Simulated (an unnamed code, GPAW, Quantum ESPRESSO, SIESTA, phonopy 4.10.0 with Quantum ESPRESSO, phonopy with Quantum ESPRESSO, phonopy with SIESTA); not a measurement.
# Sn (I4_1/amd): phonons from several programs

Wanted: supercells of Sn (I4_1/amd) of one size, with several sources of forces.

Method: DFT LDA, plane waves, GBRV ultrasoft pseudopotentials (first level), in Quantum ESPRESSO 7.5.

## 1. Starting point

The structure is tetragonal, space group I4_1/amd (No. 141). The conventional cell has a = 5.880 Å, b = 5.880 Å, c = 3.199 Å, α = 90.00°, β = 90.00°, γ = 90.00°. Nearest to Sn lie 6 Sn at 3.05 to 3.20 Å.

## 2. A first look

A cheap run with smearing and empty bands tells whether the crystal has a gap, which sets the smearing width and the k meshes later on.

This step: DFT LDA, scalar-relativistic, plane waves, PAW; PAW set soft_1 (unnamed code).

Contents of input.yaml:

```yaml
crystal:
  lattice:
    - [-2.9401404553, 2.9401404553, 1.5993019889]
    - [2.9401404553, -2.9401404553, 1.5993019889]
    - [2.9401404553, 2.9401404553, -1.5993019889]
  atoms:
    - { symbol: Sn, position: [0.75, 0.25, 0.5] }
    - { symbol: Sn, position: [0.0, 0.0, 0.0] }
kpoints:
  mp_grid: { grid: [6, 6, 6] }
hamiltonian:
  xc: lda
  pseudopotentials: { kind: paw, paw: { folder: soft_1 }, xc_functional: pbe }
scf:
  occupations: { method: gaussian, width: 0.1 }
output:
  forces: true
  stress: true
  eigenvalues: true
```

Command:

```bash
$ dft run input.yaml --threads 4 --pin off --max-ram 9216MiB --backend cpu --events-out ev --progress --plain --runs-dir out
```

Numbers of over 12 decimals in the logs are rounded to 6 here.

The log of the run:

```text
Engine: dft, x86_64-unknown-linux-gnu
Pseudopotentials: kind: paw
Pseudopotential: Sn, paw, valence charge 14, recommended cutoff 420 eV (normal), soft_1/Sn.paw
Functional definition: SPW92
  exchange = slater_x
  correlation = pw_c
Crystal: 2 atoms, lattice volume = 55.300 Å³
Basis set: ecut = 420 eV, 1109 PW (Γ)
Bands: 18, of which v1, the nominal top of the filled ones, is band 14 counted from 1 (13 counted from 0)
Symmetry: 16 space group operations
Space group: I41/amd (ITA 141), of the structure as read, at distance tolerance 3.8e-5 Å
k-points: 30 of 216
Non-local potential: Sn, projectors of the file, l = 0: 2, l = 1: 2, l = 2: 2, l = 3: 1
PAW form: soft (Blöchl's): semilocal exchange-correlation on the pseudo side does not see the compensation charge
PAW frozen core: Sn, regenerated for the run's functional, and the local potential with it (the file was generated under x = pbe(κ = 0.804, μ = 0.219515), c = pbe(β = 0.066725))
[...]
E_ewald      = -2667.740604
  E_core_change = 0.849782  (= ΣΔE_core)
  E_smearing   = -0.007263  (= −TS)
  E_closure    = 0.000000  (closes the sum)
  Σ components = -11759.148587   (vs F -11759.148587, Δ=0.00e0)
--- Forces (eV/Å), atoms counted from 1 ---
  atom   1  Sn     0.00000000     0.00000000     0.00000000
  atom   2  Sn    -0.00000000     0.00000000     0.00000000
  max |Σ_I F_I| component: 1.04e-17 eV/Å
--- Stress (GPa, compression-positive) ---
       -2.480294       0.000000       0.000000
        0.000000      -2.480294       0.000000
       -0.000000      -0.000000      -3.676339
  P = ⅓ Tr σ = -2.8790 GPa (-28.790 kbar)
--- Band table (eV; the first three rows and the last of 30) ---
  k-point 0: bands = [... 10 lower, -0.8511, 6.3282, 8.2569, 8.2569, 13.2900, 16.2256, 16.2256, 16.8260]
  k-point 1: bands = [... 10 lower, -0.6060, 4.9300, 8.5479, 9.2368, 14.3844, 14.6625, 15.0919, 16.6332]
  k-point 2: bands = [... 10 lower, 0.1278, 2.9875, 9.4035, 10.3994, 12.5818, 13.2731, 16.2135, 16.3209]
  k-point 29: bands = [... 10 lower, 2.5932, 2.5932, 5.5153, 5.5153, 15.1527, 15.1527, 19.2284, 19.2284]
[key lines of the parts left out:]
SCF converged after 7 iterations
Free energy (F): -11759.148587 eV
Fermi energy:    10.297840 eV
```

Run time: 0.83 s. Hardware: 4 threads of Intel Xeon at 2.70GHz, shared host; peak memory 0.32 GiB; 2.2 s of CPU time.

Numbers from this step:

- pressure: -2.879 GPa
- volume per atom: 27.65 Å³
- gap on the k-mesh: 0 eV

No gap opens on this mesh, so smearing is kept; the start stands at -2.9 GPa.

## 3. The level's own cell, Quantum ESPRESSO LDA

A level has its own equilibrium cell, which is sought here; levels that aren't relaxed below take the first one's cell. Plane waves with GBRV ultrasoft potentials: the basis doesn't move with the atoms and converges with the cutoff.

This step: DFT LDA, plane waves, GBRV ultrasoft pseudopotentials (Quantum ESPRESSO 7.5).

Contents of relax.py:

```python
import os
import numpy as np
from ase.io import read, write
from ase.calculators.espresso import Espresso, EspressoProfile
from ase.constraints import FixSymmetry
from ase.optimize import BFGS
from ase.filters import FrechetCellFilter

def calculator(label):
    return Espresso(profile=EspressoProfile(command='mpirun -n 4 pw.x -nk 4', pseudo_dir=os.path.abspath('pseudo')), directory=label,
                    pseudopotentials={'Sn': 'Sn.upf'}, kpts=(14, 14, 14),
                    input_data=dict(ecutwfc=54.0, ecutrho=324.0, occupations='smearing', smearing='fd', degauss=0.00735, conv_thr=1e-10,
                                    mixing_beta=0.7, electron_maxstep=200, tprnfor=True, tstress=True, disk_io='none'))

atoms = read('POSCAR')
atoms.set_constraint(FixSymmetry(atoms, symprec=1e-3))
atoms.calc = calculator('relax')
opt = BFGS(FrechetCellFilter(atoms), trajectory='relax.traj')
if not opt.run(fmax=0.002, steps=80):
    raise RuntimeError('relaxation not converged')
print('cell', atoms.cell.cellpar().round(4), 'volume per atom', round(atoms.get_volume() / len(atoms), 4))
```

Contents of POSCAR:

```
Sn
 1.0000000000000000
    -2.9401404552999999    2.9401404552999999    1.5993019889000000
     2.9401404552999999   -2.9401404552999999    1.5993019889000000
     2.9401404552999999    2.9401404552999999   -1.5993019889000000
 Sn 
   2
Direct
  0.7500000000000000  0.2500000000000001  0.5000000000000000
 -0.0000000000000000  0.0000000000000000  0.0000000000000000
```

Command:

```bash
$ python relax.py
```

The log of the run:

```text
[banners, grids, parts of the stress and lines that vanish by symmetry left out]
[clock times left out]
Step          Energy          fmax
BFGS:    0    -4323.942500        0.754938
BFGS:    1    -4323.956096        0.617132
BFGS:    2    -4323.959945        0.077658
BFGS:    3    -4323.964328        0.011869
[...]
BFGS:    9    -4323.964365        0.009500
BFGS:   10    -4323.964153        0.000914
cell [  4.3401   4.3401   4.3401  97.3804  97.3804 137.995 ] volume per atom 25.537
```

The steps of the relaxation:

```csv
step,energy less that of the first step (eV),volume (Å³)
1,0.0000,55.30
2,-0.0136,54.42
3,-0.0174,50.71
4,-0.0218,51.09
5,-0.0216,51.08
6,-0.0191,50.85
7,-0.0214,51.05
8,-0.0215,51.06
9,-0.0215,51.06
10,-0.0219,51.10
11,-0.0217,51.07
```

| conventional cell, symmetrised | before | after | change |
| --- | --- | --- | --- |
| a (Å) | 5.880 | 5.730 | -2.6 % |
| b (Å) | 5.880 | 5.730 | -2.6 % |
| c (Å) | 3.199 | 3.111 | -2.7 % |
| volume (Å³/atom) | 27.65 | 25.54 | -7.6 % |

The relaxed structure:

```
Sn
1.0
    -2.86504    2.86504    1.55553
     2.86504   -2.86504    1.55553
     2.86504    2.86504   -1.55553
Sn
2
Direct
  0.75000 0.25000 0.50000
  0.00000 0.00000 0.00000
```

Worked out from the results:

* volume per atom: 25.54 Å³

The cutoff is raised for this step, since the stress converges more slowly than the forces and a low one would shrink the cell.

## 4. Displaced cells, Quantum ESPRESSO LDA (own cell)

Moving one atom of a 2×2×2 supercell by 0.02 Å and reading all forces gives a row of force constants; symmetry keeps the number of cells small.

Contents of forces.py:

```python
import os
import numpy as np
from ase.io import read, write
from ase.calculators.espresso import Espresso, EspressoProfile
from glob import glob

def calculator(label):
    return Espresso(profile=EspressoProfile(command='mpirun -n 4 pw.x -nk 4', pseudo_dir=os.path.abspath('pseudo')), directory=label,
                    pseudopotentials={'Sn': 'Sn.upf'}, kpts=(6, 6, 6),
                    input_data=dict(ecutwfc=40.0, ecutrho=240.0, occupations='smearing', smearing='fd', degauss=0.00735, conv_thr=1e-10,
                                    mixing_beta=0.7, electron_maxstep=200, tprnfor=True, tstress=False, disk_io='none'))

forces = []
for name in sorted(glob('POSCAR-*')):
    atoms = read(name, format='vasp')
    atoms.calc = calculator(name.replace('POSCAR', 'disp'))
    forces.append(atoms.get_forces())
    print(name, 'energy', round(atoms.get_potential_energy(), 6), 'eV  largest force', round(float(abs(forces[-1]).max()), 5), 'eV/A', flush=True)
np.save('forces.npy', np.array(forces))
```

Contents of POSCAR:

```
Sn
 1.0000000000000000
    -2.8650392999999998    2.8650392999999990    1.5555331000000001
     2.8650392999999998   -2.8650392999999985    1.5555330999999997
     2.8650393000000007    2.8650392999999990   -1.5555330999999997
 Sn 
   2
Direct
  0.7500000000000001  0.2500000000000000  0.4999999999999999
 -0.0000000000000000  0.0000000000000000  0.0000000000000000
```

Contents of displace.py:

```python
import phonopy
from phonopy.interface.calculator import read_crystal_structure, write_supercells_with_displacements

cell, info = read_crystal_structure('POSCAR', interface_mode='vasp')
ph = phonopy.Phonopy(cell, supercell_matrix=[2, 2, 2], primitive_matrix='P')
ph.generate_displacements(distance=0.02)
write_supercells_with_displacements('vasp', ph.supercell, ph.supercells_with_displacements)
ph.save('phonopy_disp.yaml')
print(len(ph.supercells_with_displacements), 'displaced supercells of', len(ph.supercell), 'atoms')
```

Command:

```bash
$ python displace.py
$ python forces.py
```

The log of the run:

```text
POSCAR-001 energy -34589.763914 eV  largest force 0.06541 eV/A
```

Hardware: 4 MPI ranks.

The largest force component is 0.065 eV/Å. The forces are taken at 40 Ry, well under the cutoff of the relaxation, so they carry a larger basis error.

## 5. Force constants by phonopy, Quantum ESPRESSO LDA (own cell)

Forces over shifts give the constants, symmetry fills in the rest, and the drift of the forces is removed so that the acoustic modes vanish at Γ. Only wavevectors that fit the supercell are exact.

Contents of phonons.py:

```python
import numpy as np
import phonopy

ph = phonopy.load('phonopy_disp.yaml', produce_fc=False, is_nac=False)
f = np.load('forces.npy')
ph.forces = f - f.mean(axis=1, keepdims=True)
ph.produce_force_constants()
ph.symmetrize_force_constants()
ph.run_mesh([2, 2, 2], is_gamma_center=True)
for q, w, x in zip(ph.mesh.qpoints, ph.mesh.weights, ph.mesh.frequencies):
    print('q', np.round(q, 4), 'weight', w, 'THz', np.round(x, 3))
ph.run_mesh([15, 15, 15], is_gamma_center=True)
ph.run_thermal_properties(temperatures=[100, 300], cutoff_frequency=0.05)
for t, F, S, C in zip(*ph.thermal_properties.thermal_properties):
    print(f'T {t:.0f} K  F {F:.3f} kJ/mol  S {S:.3f} J/K/mol  Cv {C:.3f} J/K/mol')
```

Command:

```bash
$ python phonons.py
```

The log of the run:

```text
q [0. 0. 0.] weight 1 THz [-0.   -0.   -0.    1.42  4.28  4.28]
q [-0.5  0.   0. ] weight 4 THz [1.2   2.403 2.42  3.651 3.89  4.239]
q [ 0.5 -0.5  0. ] weight 2 THz [0.893 0.893 3.393 3.393 3.566 3.566]
q [ 0.5 -0.5 -0.5] weight 1 THz [0.771 0.771 1.295 1.295 4.496 4.496]
T 100 K  F 1.061 kJ/mol  S 47.285 J/K/mol  Cv 42.610 J/K/mol
T 300 K  F -14.349 kJ/mol  S 98.639 J/K/mol  Cv 48.961 J/K/mol
```

Numbers from this step:

```
share of modes beyond 3i cm⁻¹ on the dense interpolated mesh       : 0
mean frequency                                                     : 90.3 cm⁻¹
Debye temperature (second moment)                                  : 184 K
logarithmic mean frequency                                         : 79.2 cm⁻¹
lowest frequency on the path                                       : 0 cm⁻¹
highest optical zone-centre mode (no LO-TO term)                   : 142.8 cm⁻¹
lowest optical zone-centre mode                                    : 47.38 cm⁻¹
lowest mode on the q mesh (acoustic ones at the zone centre apart) : 25.71 cm⁻¹
zero-point energy per atom                                         : 16.79 meV
heat capacity at 300 K                                             : 24.48 J/(mol atoms K)
vibrational entropy at 300 K                                       : 49.34 J/(mol atoms K)
```

No LO-TO term; unit eigenvectors of the mass-weighted matrix. Modes at Γ:

```
mode  frequency (cm⁻¹)
   1               0.0
   2               0.0
   3               0.0
   4              47.4
   5             142.8
   6             142.8
```

Displacements in mode 4 (47.4 cm⁻¹), the largest set to 1:
```
Sn1  0.00  0.00 -1.00
Sn2  0.00  0.00  1.00
```

Displacements in mode 6 (142.8 cm⁻¹), the largest set to 1:
```
Sn1  0.00  1.00  0.00
Sn2  0.00 -1.00  0.00
```

Frequencies (cm⁻¹) at each irreducible wavevector; negative means imaginary. Frequencies by wavevector:

| q (fractions) | star | mode 1 | mode 2 | mode 3 | mode 4 | mode 5 | mode 6 |
| --- | --- | --- | --- | --- | --- | --- | --- |
| 0 0 0 | 1 | 0 | 0 | 0 | 47.38 | 142.8 | 142.8 |
| -0.5 0 0 | 4 | 40.02 | 80.17 | 80.72 | 121.8 | 129.8 | 141.4 |
| 0.5 -0.5 0 | 2 | 29.79 | 29.79 | 113.2 | 113.2 | 119 | 119 |
| 0.5 -0.5 -0.5 | 1 | 25.71 | 25.71 | 43.19 | 43.19 | 150 | 150 |

Phonopy, no LO-TO term. The phonon branches at the labelled points (cm⁻¹):

| point | branch 1 | branch 2 | branch 3 | branch 4 | branch 5 | branch 6 |
| --- | --- | --- | --- | --- | --- | --- |
| Γ | 0 | 0 | 0 | 47 | 143 | 143 |
| halfway | 20 | 23 | 70 | 75 | 136 | 139 |
| X | 30 | 30 | 113 | 113 | 119 | 119 |
| halfway | 30 | 30 | 73 | 73 | 142 | 142 |
| M | 26 | 26 | 43 | 43 | 150 | 150 |
| halfway | 25 | 40 | 42 | 109 | 112 | 151 |
| Γ | 0 | 0 | 0 | 47 | 143 | 143 |
| halfway | 13 | 13 | 91 | 96 | 138 | 138 |
| Z | 20 | 20 | 97 | 101 | 141 | 141 |
| jump to Z0 | 20 | 20 | 97 | 101 | 141 | 141 |
| halfway | 24 | 24 | 65 | 71 | 147 | 147 |
| M | 26 | 26 | 43 | 43 | 150 | 150 |
| jump to X | 30 | 30 | 113 | 113 | 119 | 119 |
| halfway | 62 | 62 | 111 | 111 | 125 | 125 |
| P | 74 | 74 | 108 | 108 | 136 | 136 |
| halfway | 56 | 80 | 89 | 123 | 126 | 141 |
| N | 40 | 80 | 81 | 122 | 130 | 141 |
| halfway | 28 | 45 | 75 | 92 | 132 | 142 |
| Γ | 0 | 0 | 0 | 47 | 143 | 143 |

The phonon branches as a text plot (rows in cm⁻¹; labels by their first letter):

```
    148 |          ********              ****
    142 |***     **        ******     ***            ************
    136 |  **          *         *****             **       **
    129 |    *  *         *                      **  * *****
    123 |     **        *                     ***     ***
    117 |     *          *                   *       *   **
    110 |     **                    **       ********      *
    104 |                         ** **             *
     98 |    *  *       **        *    *             *
     91 |                              *                    *
     85 |              *  *      *      *             *  *** *
     79 |   *    *              **       *           ****
     72 |                                *        ***    *  *
     66 |  *      *            **                *        *  **
     60 |  *               *  *           *     *    *     *
     54 | *        *  *        *          *    *      *        *
     47 |*           *      **             *                *   *
     41 |           ******                  * *        ***    *
     35 | *            * **   *              *            ** *
     28 |   *************  *               **               *  *
     22 |  **            **           *****                  **
     16 | **               **     ****                        ***
      9 |**                **  ***                             **
      3 |*                  ***                                 *
         Γ    X     M        Γ        Z|Z  M|X      P   N       Γ
```

Harmonic thermodynamic functions per atom, summed by phonopy over a mesh off the zone centre; melting is ignored. Thermodynamic functions:

```
T (K)  F_vib (meV/atom)  S (J/mol-atom/K)  C_V (J/mol-atom/K)
    0             16.79                 0                   0
   50             14.63             10.92               14.73
  100              5.48             23.66               21.31
  200            -28.04             39.51               23.93
  300            -74.41             49.34               24.48
  400            -129.4             56.41               24.68
  500            -190.8             61.93               24.78
  600            -257.4             66.45               24.83
  700            -328.3             70.28               24.86
  800            -402.9             73.61               24.88
  900            -480.8             76.54               24.89
 1000            -561.5             79.16                24.9
```

The lowest mode on the 2×2×2 mesh, acoustic ones at Γ apart, lies at 26 cm⁻¹.

## 6. The level's own cell, GPAW LDA

A level has its own equilibrium cell, which is sought here; levels that aren't relaxed below take the first one's cell. Plane waves don't move with the atoms and converge with the cutoff; the PAW setups add fixed atomic parts.

This step: DFT LDA, scalar-relativistic, plane waves, GPAW PAW setups (GPAW 26.7.0).

Contents of relax.py:

```python
import os
import numpy as np
from ase.io import read, write
from gpaw import GPAW, PW, FermiDirac
from ase.constraints import FixSymmetry
from ase.optimize import BFGS
from ase.filters import FrechetCellFilter

def calculator(label):
    return GPAW(mode=PW(650), xc='LDA', kpts={'size': (16, 16, 16), 'gamma': True}, occupations=FermiDirac(0.1),
                convergence={'forces': 1e-4, 'density': 1e-7}, maxiter=200, txt=label + '.txt')

atoms = read('POSCAR')
atoms.set_constraint(FixSymmetry(atoms, symprec=1e-3))
atoms.calc = calculator('relax')
opt = BFGS(FrechetCellFilter(atoms), trajectory='relax.traj')
if not opt.run(fmax=0.002, steps=80):
    raise RuntimeError('relaxation not converged')
print('cell', atoms.cell.cellpar().round(4), 'volume per atom', round(atoms.get_volume() / len(atoms), 4))
```

POSCAR is that of step 4.

Command:

```bash
$ mpirun -n 4 gpaw python relax.py
```

The log of the run:

```text
[clock times left out]
Step          Energy          fmax
BFGS:    0       -9.464026        0.239056
BFGS:    1       -9.465732        0.189674
BFGS:    2       -9.468540        0.028593
BFGS:    3       -9.468560        0.029759
BFGS:    4       -9.468608        0.022677
BFGS:    5       -9.468629        0.010204
BFGS:    6       -9.468635        0.002207
BFGS:    7       -9.468636        0.000282
cell [  4.3759   4.3759   4.3759  97.2911  97.2911 138.2604] volume per atom 26.0621
cell [  4.3759   4.3759   4.3759  97.2911  97.2911 138.2604] volume per atom 26.0621
cell [  4.3759   4.3759   4.3759  97.2911  97.2911 138.2604] volume per atom 26.0621
cell [  4.3759   4.3759   4.3759  97.2911  97.2911 138.2604] volume per atom 26.0621
```

Hardware: 4 MPI ranks.

Relaxation path:

```
step  energy less that of the first step (eV)  volume (Å³)
   1                                   0.0000        51.07
   2                                  -0.0017        51.30
   3                                  -0.0045        52.12
   4                                  -0.0045        52.15
   5                                  -0.0046        52.18
   6                                  -0.0046        52.16
   7                                  -0.0046        52.13
   8                                  -0.0046        52.12
```

| conventional cell, symmetrised | before | after | change |
| --- | --- | --- | --- |
| a (Å) | 5.730 | 5.782 | +0.9 % |
| b (Å) | 5.730 | 5.782 | +0.9 % |
| c (Å) | 3.111 | 3.118 | +0.2 % |
| volume (Å³/atom) | 25.54 | 26.06 | +2.1 % |

The relaxed structure:

```xyz
2
Lattice="-2.8912 2.8912 1.5589 2.8912 -2.8912 1.5589 2.8912 2.8912 -1.5589" Properties=species:S:1:pos:R:3 pbc="T T T"
Sn    0.0000    2.8912    0.7794
Sn    0.0000    0.0000    0.0000
```

Numbers from this step:

- volume per atom: 26.06 Å³

Its volume is 2.1 % above that of the first level. The cutoff is raised for this step, since the stress converges more slowly than the forces and a low one would shrink the cell.

## 7. Forces on displaced supercells, GPAW LDA (own cell)

Contents of forces.py:

```python
import os
import numpy as np
from ase.io import read, write
from gpaw import GPAW, PW, FermiDirac
from glob import glob
from ase.parallel import parprint, world

def calculator(label):
    return GPAW(mode=PW(600), xc='LDA', kpts={'size': (7, 7, 7), 'gamma': True}, occupations=FermiDirac(0.1),
                convergence={'forces': 1e-4, 'density': 1e-7}, maxiter=200, txt=label + '.txt')

forces = []
for name in sorted(glob('POSCAR-*')):
    atoms = read(name, format='vasp')
    atoms.calc = calculator(name.replace('POSCAR', 'disp'))
    forces.append(atoms.get_forces())
    parprint(name, 'energy', round(atoms.get_potential_energy(), 6), 'eV  largest force', round(float(abs(forces[-1]).max()), 5), 'eV/A', flush=True)
if world.rank == 0:
    np.save('forces.npy', np.array(forces))
```

Contents of POSCAR:

```
Sn
 1.0000000000000000
    -2.8912212999999984    2.8912212999999989    1.5588932000000004
     2.8912212999999993   -2.8912212999999984    1.5588932000000013
     2.8912212999999993    2.8912213000000002   -1.5588931999999995
 Sn 
   2
Direct
  0.7500000000000000  0.2500000000000001  0.5000000000000000
  0.0000000000000000  0.0000000000000000  0.0000000000000000
```

displace.py is that of step 4.

Command:

```bash
$ python displace.py
$ mpirun -n 4 gpaw python forces.py
```

The log of the run:

```text

```

The run was cut off at its time limit.

The time allotted to this level ran out, so this level gives no phonons.

(Part 1 of 2 ends here.)

[Host names and launcher messages were left out of these logs when they were recorded.]

[Logs are printed without paths, hosts, clocks, repeated set-up lines and the standing remarks that a program may print on its own settings, such as how far it seeks lower states.]

[Hosts, paths, dates, database ids (printed as entryN), source tags and the programs' standing remarks are cut or masked in the printed files.]
